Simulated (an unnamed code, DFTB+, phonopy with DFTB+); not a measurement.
## CsHgBr3 (Pm-3m): a ladder of cost for phonons

Aim: how near do cheap force models come to DFT for the phonons of CsHgBr3 (Pm-3m)?

Method: DFT LDA, scalar-relativistic, plane waves, PAW (first level), in the unnamed code.

The database entry behind the starting cell is an old determination (1928), so it need not match the best structure at ambient conditions.

## 1. Starting point

The structure is cubic, space group Pm-3m (No. 221). The conventional cell has a = 5.770 Å, b = 5.770 Å, c = 5.770 Å, α = 90.00°, β = 90.00°, γ = 90.00°. Cs has 12 Br at 4.08 Å nearest. Nearest to Hg lie 6 Br at 2.88 Å. Br has 2 Hg at 2.88 Å and 4 Cs at 4.08 Å nearest. Farther neighbours and most contacts between anions are not listed.

## 2. A first look

A cheap run with smearing and empty bands tells whether the crystal has a gap, which sets the smearing width and the k meshes later on.

input.yaml

```yaml
crystal:
  lattice:
    - [5.77, 0.0, 0.0]
    - [0.0, 5.77, 0.0]
    - [0.0, 0.0, 5.77]
  atoms:
    - { symbol: Cs, position: [0.0, 0.0, 0.0] }
    - { symbol: Hg, position: [0.5, 0.5, 0.5] }
    - { symbol: Br, position: [0.0, 0.5, 0.5] }
    - { symbol: Br, position: [0.5, 0.0, 0.5] }
    - { symbol: Br, position: [0.5, 0.5, 0.0] }
kpoints:
  mp_grid: { grid: [4, 4, 4] }
hamiltonian:
  xc: lda
scf:
  occupations: { method: gaussian, width: 0.1 }
output:
  forces: true
  stress: true
  eigenvalues: true
```

Command:

```sh
> dft run input.yaml --threads 2 --pin off --max-ram 5120MiB --backend cpu --events-out ev --progress --plain --runs-dir out
```

Numbers of over 12 decimals in the logs are rounded to 6 here.

The log of the run:

```text
Engine: dft, x86_64-unknown-linux-gnu
Pseudopotentials: kind: paw
Pseudopotential: Cs, paw, valence charge 9, recommended cutoff 420 eV (normal), Cs.paw
Pseudopotential: Hg, paw, valence charge 20, recommended cutoff 420 eV (normal), Hg.paw
Pseudopotential: Br, paw, valence charge 7, recommended cutoff 420 eV (normal), Br.paw
Functional definition: SPW92
  exchange = slater_x
  correlation = pw_c
Crystal: 5 atoms, lattice volume = 192.100 Å³
Basis set: ecut = 420 eV, 3743 PW (Γ)
Bands: 30, of which v1, the nominal top of the filled ones, is band 25 counted from 1 (24 counted from 0)
Symmetry: 48 space group operations
Space group: Pm-3m (ITA 221), of the structure as read, at distance tolerance 5.8e-5 Å
k-points: 10 of 64
Non-local potential: Cs, projectors of the file, l = 0: 3, l = 1: 2, l = 2: 2, l = 3: 2
Non-local potential: Hg, projectors of the file, l = 0: 3, l = 1: 2, l = 2: 2, l = 3: 1
[...]
--- Forces (eV/Å), atoms counted from 1 ---
  atom   1  Cs    -0.00000000     0.00000000     0.00000000
  atom   2  Hg     0.00000000    -0.00000000    -0.00000000
  atom   3  Br     0.00000000     0.00000000    -0.00000000
  atom   4  Br    -0.00000000     0.00000000    -0.00000000
  atom   5  Br    -0.00000000    -0.00000000     0.00000000
  max |Σ_I F_I| component: 1.99e-28 eV/Å
--- Stress (GPa, compression-positive) ---
       -3.847769       0.000000      -0.000000
        0.000000      -3.847769       0.000000
        0.000000       0.000000      -3.847769
  P = ⅓ Tr σ = -3.8478 GPa (-38.478 kbar)
--- Band table (eV; the first three rows and the last of 10) ---
  k-point 0: bands = [... 21 lower, 1.7319, 1.7319, 1.9215, 1.9215, 1.9215, 6.7984, 7.8365, 7.8365, ... 1 higher]
  k-point 1: bands = [... 21 lower, 1.7032, 1.7032, 1.8609, 1.8609, 3.1021, 7.4237, 8.2374, 8.3255, ... 1 higher]
  k-point 2: bands = [... 21 lower, 1.6985, 1.6985, 1.7771, 1.7771, 4.5567, 8.2533, 8.9367, 8.9647, ... 1 higher]
  k-point 9: bands = [... 21 lower, 2.2608, 2.2608, 2.6457, 2.6457, 6.8631, 7.1803, 7.1803, 7.1803, ... 1 higher]
[key lines of the parts left out:]
SCF converged after 7 iterations
Free energy (F): -27113.462810 eV
Fermi energy:    2.736474 eV
```

The job ended after 1.2 s (2 threads of Intel Xeon 6975P-C (Granite Rapids), shared host; peak memory 0.49 GiB; 2.2 s of CPU time).

Worked out from the results:

| Property | Result |
| --- | --- |
| pressure | -3.848 GPa |
| volume per atom | 38.42 Å³ |
| gap on the k-mesh | 0 eV |

No gap opens on this mesh, so smearing is kept; the start stands at -3.8 GPa.

## 3. Relaxing the cell and atoms

Harmonic phonons need atoms free of forces, and the cell at zero pressure is wanted, so the reference level first brings cell and atoms to rest.

Changes to input.yaml since step 2:

```diff
@@ -12,3 +12,3 @@
 kpoints:
-  mp_grid: { grid: [4, 4, 4] }
+  mp_grid: { grid: [6, 6, 6] }
 hamiltonian:
@@ -21 +21,6 @@
   eigenvalues: true
+relax:
+  adjacent_minimum: "off"
+  f_tol: 0.005
+  max_steps: 80
+  cell: { stress_tol: 0.05 }
```

The log of the run:

```text
[...]
Crystal: 5 atoms, lattice volume = 192.100 Å³
Basis set: ecut = 420 eV, 3743 PW (Γ)
Bands: 30, of which v1, the nominal top of the filled ones, is band 25 counted from 1 (24 counted from 0)
Symmetry: 48 space group operations
[...]
k-points: 20 of 216
[...]
SCF iter   1: F=—  HF=-27113.458258 eV  |F-HF|=—  |Δ(HF+E_count)|=         —  Δρ=3.95e-3  dr2=1.85e-2  ethr=1.77e-3  ⟨swp⟩=7.8  Hψ=2904  notcnv=0
[...]
SCF iter   7: F=-27113.454583 eV  HF=-27113.454583 eV  |F-HF|=8.16e-9  |Δ(HF+E_count)|=   1.87e-7  Δρ=3.50e-6  dr2=6.50e-8  ethr=2.00e-10  ⟨swp⟩=9.8  Hψ=2903  notcnv=0
SCF 1 converged in 7 iterations: F = -27113.454583 eV  dr2 = 6.50e-8
[...]
relax step   1: F+E_penalty+E_count = -27113.45458333 eV  Δ(F+E_penalty+E_count) = +0.000e0 eV  max|allowed force component| = 5.659e-29 eV/Å  Δτ_max = 0.0000 Å  P = -3.855 GPa  Ω = 192.100 Å³  (7 SCF iters, dr2 threshold 1.00e-7 eV, accepted)
[...]
relax step   2: F+E_penalty+E_count = -27113.81962227 eV  Δ(F+E_penalty+E_count) = -3.650e-1 eV  max|allowed force component| = 5.469e-30 eV/Å  Δτ_max = 0.0000 Å  P = -2.105 GPa  Ω = 173.318 Å³  energy of the carried Pulay correction = +2.207e-3 eV  (6 SCF iters, dr2 threshold 5.00e-7 eV, accepted)
[...]
relax step   4: F+E_penalty+E_count = -27113.90708272 eV  Δ(F+E_penalty+E_count) = -2.437e-2 eV  max|allowed force component| = 1.244e-29 eV/Å  Δτ_max = 0.0000 Å  P = -0.203 GPa  Ω = 162.051 Å³  energy of the carried Pulay correction = +3.644e-3 eV  (5 SCF iters, dr2 threshold 5.00e-7 eV, accepted)
[...]
relax step   6: F+E_penalty+E_count = -27113.90386955 eV  Δ(F+E_penalty+E_count) = +3.948e-3 eV  max|allowed force component| = 1.028e-29 eV/Å  Δτ_max = 0.0000 Å  P = -0.008 GPa  Ω = 161.118 Å³  stress off target by 7.58e-3 GPa  SCF on the basis re-selected at this cell (its energy is not comparable with the rows above)  (6 SCF iters)
basis re-selected at this cell: Δ(F+E_penalty+E_count) = +3.948e-3 eV, ΔP = -0.002 GPa vs the last step (what re-selecting the basis moved, of the pressure what is left beyond the Pulay correction that the steps carried, after the strain that the cell walked since its last selection, with what the two solves' SCF thresholds leave and, on support functions, any second-order correction that the steps lacked; it is no m [...]
SCF converged after 6 iterations
Free energy (F): -27113.903870 eV
[...]
Internal energy: -27113.897746 eV  (E = F + TS)
E sigma→0 (E₀):  -27113.900808 eV
Entropy (-TS):   -0.006123 eV (-1.225 meV/atom)
Fermi energy:    4.913324 eV
[...]
--- Stress (GPa, compression-positive) ---
       -0.007578       0.000000       0.000000
        0.000000      -0.007578       0.000000
        0.000000       0.000000      -0.007578
  P = ⅓ Tr σ = -0.0076 GPa (-0.076 kbar)
--- Band table (eV; the first three rows and the last of 20) ---
  k-point 0: bands = [... 21 lower, 3.2788, 3.3074, 3.6215, 3.6215, 3.6215, 8.7919, 9.3990, 9.3990, ... 1 higher]
  k-point 1: bands = [... 21 lower, 3.2645, 3.2645, 3.5801, 3.5801, 4.5571, 9.1685, 9.6396, 9.7024, ... 1 higher]
  k-point 2: bands = [... 21 lower, 3.2672, 3.2672, 3.4725, 3.4725, 6.1904, 10.0010, 10.3342, 10.4208, ... 1 higher]
  k-point 19: bands = [... 21 lower, 4.0173, 4.0173, 4.9204, 4.9204, 9.0887, 9.0887, 9.0887, 10.2091, ... 1 higher]
--- Relaxed structure (5 steps of the walk, 5 accepted, 1 SCFs on fresh bases) ---
  F+E_penalty+E_count = -27113.90386955 eV   max|allowed force component| = 1.028e-29 eV/Å   (the final SCF, on the basis selected at the relaxed cell)
  cell:  # Å, volume = 161.1178 Å³
    - [5.441449, 0, 0]
    - [0, 5.441449, 0]
    - [0, 0.0, 5.441449]
  atoms:
    - { symbol: Cs, position: [0, 0, 0] }
    - { symbol: Hg, position: [0.5, 0.5, 0.5] }
    - { symbol: Br, position: [0, 0.5, 0.5] }
    - { symbol: Br, position: [0.5, 0, 0.5] }
    - { symbol: Br, position: [0.5, 0.5, 0] }
```

Run time: 12 s. Hardware: 2 threads; peak memory 0.54 GiB.

Step by step:

| step | energy less that of the first step (eV) | largest force component (eV/Å) | pressure (GPa) | volume (Å³) |
| --- | --- | --- | --- | --- |
| 1 | 0.0000 | 0.0000 | -3.85 | 192.10 |
| 2 | -0.3650 | 0.0000 | -2.10 | 173.32 |
| 3 | -0.4281 | 0.0000 | 1.45 | 155.12 |
| 4 | -0.4525 | 0.0000 | -0.20 | 162.05 |
| 5 | -0.4532 | 0.0000 | -0.01 | 161.12 |
| 6* | -0.4493 | 0.0000 | -0.01 | 161.12 |

Relaxation steps marked * repeat the geometry before them on a plane-wave basis chosen anew for their cell, so energy and pressure can jump there.

Forces are held to the 48 operations that the run works with; a distortion that breaks them can't arise in this run.

| conventional cell, symmetrised | before | after | change |
| --- | --- | --- | --- |
| a (Å) | 5.770 | 5.441 | -5.7 % |
| b (Å) | 5.770 | 5.441 | -5.7 % |
| c (Å) | 5.770 | 5.441 | -5.7 % |
| volume (Å³/atom) | 38.42 | 32.22 | -16.1 % |

Final coordinates:

```xyz
5
Lattice="5.4414 0.0000 0.0000 0.0000 5.4414 0.0000 0.0000 0.0000 5.4414" Properties=species:S:1:pos:R:3 pbc="T T T"
Cs    0.0000    0.0000    0.0000
Hg    2.7207    2.7207    2.7207
Br    0.0000    2.7207    2.7207
Br    2.7207    0.0000    2.7207
Br    2.7207    2.7207    0.0000
```

Worked out from the results:

```yaml
pressure: -0.007578 GPa
volume_per_atom: 32.22 Å³
```

## 4. Relaxing the cell and atoms

The search is taken up again from its last cell.

Changes to input.yaml since step 3:

```diff
@@ -2,5 +2,5 @@
   lattice:
-    - [5.77, 0.0, 0.0]
-    - [0.0, 5.77, 0.0]
-    - [0.0, 0.0, 5.77]
+    - [5.4414487926, 0.0, 0.0]
+    - [0.0, 5.4414487926, 0.0]
+    - [0.0, 0.0, 5.4414487926]
   atoms:
@@ -21,2 +21,6 @@
   eigenvalues: true
+  write_density: true
+  write_potential: true
+  elf: true
+  volumetric_format: npy
 relax:
```

The log of the run:

```text
[...]
Crystal: 5 atoms, lattice volume = 161.118 Å³
Basis set: ecut = 420 eV, 3119 PW (Γ)
Bands: 30, of which v1, the nominal top of the filled ones, is band 25 counted from 1 (24 counted from 0)
Symmetry: 48 space group operations
[...]
k-points: 20 of 216
[...]
SCF iter   1: F=—  HF=-27113.907933 eV  |F-HF|=—  |Δ(HF+E_count)|=         —  Δρ=4.58e-3  dr2=2.03e-2  ethr=1.77e-3  ⟨swp⟩=8.5  Hψ=3078  notcnv=0
[...]
SCF iter   7: F=-27113.903870 eV  HF=-27113.903870 eV  |F-HF|=4.38e-9  |Δ(HF+E_count)|=   5.13e-8  Δρ=1.84e-6  dr2=5.52e-9  ethr=2.00e-10  ⟨swp⟩=14.2  Hψ=4766  notcnv=0
SCF 1 converged in 7 iterations: F = -27113.903870 eV  dr2 = 5.52e-9
[...]
relax step   1: F+E_penalty+E_count = -27113.90386955 eV  Δ(F+E_penalty+E_count) = +0.000e0 eV  max|allowed force component| = 7.102e-29 eV/Å  Δτ_max = 0.0000 Å  P = -0.008 GPa  Ω = 161.118 Å³  (7 SCF iters, dr2 threshold 1.00e-7 eV, accepted)
[...]
eigensolver tolerance schedule: the retry pair's looser diagonalisation over-reported the residual by 67445.49 of it (diagonalisation noise at an unbounded share of the residual, at the tolerance the schedule requests for it); recorded, not acted on — ethr = c·dr2/N_el stays at c = 1.0e-1
[...]
SCF 2 converged in 5 iterations: F = -27113.903870 eV  dr2 = 2.88e-11
relax step   2: F+E_penalty+E_count = -27113.90386955 eV  Δ(F+E_penalty+E_count) = -2.547e-9 eV  max|allowed force component| = 6.132e-29 eV/Å  Δτ_max = 0.0000 Å  P = -0.008 GPa  Ω = 161.118 Å³  stress off target by 7.58e-3 GPa  SCF on the basis re-selected at this cell (its energy is not comparable with the rows above)  (5 SCF iters)
basis re-selected at this cell: Δ(F+E_penalty+E_count) = -2.547e-9 eV, ΔP = -0.000 GPa vs the last step (what re-selecting the basis moved, of the pressure what is left beyond the Pulay correction that the steps carried, after the strain that the cell walked since its last selection, with what the two solves' SCF thresholds leave and, on support functions, any second-order correction that the steps lacked; it is no m [...]
SCF converged after 5 iterations
Free energy (F): -27113.903870 eV
[...]
Internal energy: -27113.897746 eV  (E = F + TS)
E sigma→0 (E₀):  -27113.900808 eV
Entropy (-TS):   -0.006123 eV (-1.225 meV/atom)
Fermi energy:    4.913325 eV
[...]
--- Stress (GPa, compression-positive) ---
       -0.007576       0.000000       0.000000
        0.000000      -0.007576       0.000000
        0.000000       0.000000      -0.007576
  P = ⅓ Tr σ = -0.0076 GPa (-0.076 kbar)
--- Band table (eV; the first three rows and the last of 20) ---
  k-point 0: bands = [... 21 lower, 3.2788, 3.3074, 3.6215, 3.6215, 3.6215, 8.7919, 9.3990, 9.3990, ... 1 higher]
  k-point 1: bands = [... 21 lower, 3.2645, 3.2645, 3.5801, 3.5801, 4.5571, 9.1685, 9.6396, 9.7024, ... 1 higher]
  k-point 2: bands = [... 21 lower, 3.2672, 3.2672, 3.4725, 3.4725, 6.1904, 10.0010, 10.3342, 10.4208, ... 1 higher]
  k-point 19: bands = [... 21 lower, 4.0173, 4.0173, 4.9204, 4.9204, 9.0887, 9.0887, 9.0887, 10.2091, ... 1 higher]
--- Relaxed structure (1 steps of the walk, 1 accepted, 1 SCFs on fresh bases) ---
[...]
cell:  # Å, volume = 161.1178 Å³
    - [5.4414487926, 0.0, 0.0]
    - [0.0, 5.4414487926, 0.0]
    - [0.0, 0.0, 5.4414487926]
  atoms:
    - { symbol: Cs, position: [0.0, 0.0, 0.0] }
    - { symbol: Hg, position: [0.5, 0.5, 0.5] }
    - { symbol: Br, position: [0.0, 0.5, 0.5] }
    - { symbol: Br, position: [0.5, 0.0, 0.5] }
    - { symbol: Br, position: [0.5, 0.5, 0.0] }
```

The job ended after 3.7 s (2 threads; peak memory 0.52 GiB).

Little changed from the start: no atom moved by 0.005 Å and no cell edge by 0.1 %.

Worked out from the results:

```yaml
pressure: -0.007576 GPa
```

## 5. Tight relaxation

Linear response wants forces and stress near zero, so the relaxation is tightened. Mesh or smearing change with it, which can move the cell a little.

input.yaml, the sections that differ from step 4:

```yaml
scf:
  occupations: { method: methfessel_paxton, width: 0.15 }
output:
  forces: true
  stress: true
  eigenvalues: true
relax:
  adjacent_minimum: "off"
  f_tol: 0.001
  max_steps: 60
  cell: { stress_tol: 0.01 }
# crystal, kpoints, hamiltonian: as in step 4
```

The log of the run:

```text
[...]
Crystal: 5 atoms, lattice volume = 161.118 Å³
Basis set: ecut = 420 eV, 3119 PW (Γ)
Bands: 30, of which v1, the nominal top of the filled ones, is band 25 counted from 1 (24 counted from 0)
Symmetry: 48 space group operations
[...]
k-points: 20 of 216
[...]
SCF iter   1: F=—  HF=-27113.906195 eV  |F-HF|=—  |Δ(HF+E_count)|=         —  Δρ=4.57e-3  dr2=2.03e-2  ethr=1.77e-3  ⟨swp⟩=8.1  Hψ=3011  notcnv=0
[...]
SCF iter   7: F=-27113.902009 eV  HF=-27113.902009 eV  |F-HF|=4.59e-9  |Δ(HF+E_count)|=   5.16e-8  S|Δr|=    0.00e0  Δρ=1.86e-6  dr2=5.70e-9  ethr=2.00e-10  ⟨swp⟩=10.1  Hψ=2914  notcnv=0
SCF 1 converged in 7 iterations: F = -27113.902009 eV  dr2 = 5.70e-9
[...]
relax step   1: F+E_penalty+E_count = -27113.90200877 eV  Δ(F+E_penalty+E_count) = +0.000e0 eV  max|allowed force component| = 3.371e-29 eV/Å  Δτ_max = 0.0000 Å  P = -0.007 GPa  Ω = 161.118 Å³  (7 SCF iters, dr2 threshold 1.00e-7 eV, accepted)
[...]
SCF 2 converged in 6 iterations: F = -27113.902009 eV  dr2 = 1.64e-12
relax step   2: F+E_penalty+E_count = -27113.90200877 eV  Δ(F+E_penalty+E_count) = -2.376e-9 eV  max|allowed force component| = 6.477e-29 eV/Å  Δτ_max = 0.0000 Å  P = -0.007 GPa  Ω = 161.118 Å³  stress off target by 6.58e-3 GPa  SCF on the basis re-selected at this cell (its energy is not comparable with the rows above)  (6 SCF iters)
[...]
SCF converged after 6 iterations
Stability not checked: this state was not tested for a lower state beside it, because cold or Methfessel-Paxton smearing, or corrected tetrahedra, fill the levels in a way that the test cannot read (fill_not_monotonic; see scf.lower_state_search)
Free energy (F): -27113.902009 eV
[...]
Internal energy: -27113.897917 eV  (E = F + TS)
E sigma→0 (E₀):  -27113.900986 eV
Entropy (-TS):   -0.004092 eV (-0.818 meV/atom)
Fermi energy:    4.914711 eV
[...]
--- Stress (GPa, compression-positive) ---
       -0.006578       0.000000       0.000000
       -0.000000      -0.006578       0.000000
        0.000000       0.000000      -0.006578
  P = ⅓ Tr σ = -0.0066 GPa (-0.066 kbar)
--- Band table (eV; the first three rows and the last of 20) ---
  k-point 0: bands = [... 21 lower, 3.2789, 3.3072, 3.6216, 3.6216, 3.6216, 8.7920, 9.3990, 9.3990, ... 1 higher]
  k-point 1: bands = [... 21 lower, 3.2646, 3.2646, 3.5802, 3.5802, 4.5571, 9.1685, 9.6397, 9.7024, ... 1 higher]
  k-point 2: bands = [... 21 lower, 3.2674, 3.2674, 3.4726, 3.4726, 6.1904, 10.0011, 10.3343, 10.4209, ... 1 higher]
  k-point 19: bands = [... 21 lower, 4.0174, 4.0174, 4.9206, 4.9206, 9.0887, 9.0887, 9.0887, 10.2090, ... 1 higher]
--- Relaxed structure (1 steps of the walk, 1 accepted, 1 SCFs on fresh bases) ---
[...]
cell:  # Å, volume = 161.1178 Å³
    - [5.4414487926, 0.0, 0.0]
    - [0.0, 5.4414487926, 0.0]
    - [0.0, 0.0, 5.4414487926]
  atoms:
    - { symbol: Cs, position: [0.0, 0.0, 0.0] }
    - { symbol: Hg, position: [0.5, 0.5, 0.5] }
    - { symbol: Br, position: [0.0, 0.5, 0.5] }
    - { symbol: Br, position: [0.5, 0.0, 0.5] }
    - { symbol: Br, position: [0.5, 0.5, 0.0] }
```

It took 4.2 s on 2 threads; peak memory 0.52 GiB; 7.8 s of CPU time.

Little changed from the start: no atom moved by 0.005 Å and no cell edge by 0.1 %.

Worked out from the results:

| Property | Result |
| --- | --- |
| pressure | -0.006578 GPa |

The pressure is down to 0.007 GPa, small enough for phonons.

[end of part 1 of 4]

[Host names and launcher messages were left out of these logs when they were recorded.]

[Logs are printed without paths, hosts, clocks, repeated set-up lines and the standing remarks that a program may print on its own settings, such as how far it seeks lower states.]

[Hosts, paths, dates, database ids (printed as entryN), source tags and the programs' standing remarks are cut or masked in the printed files.]
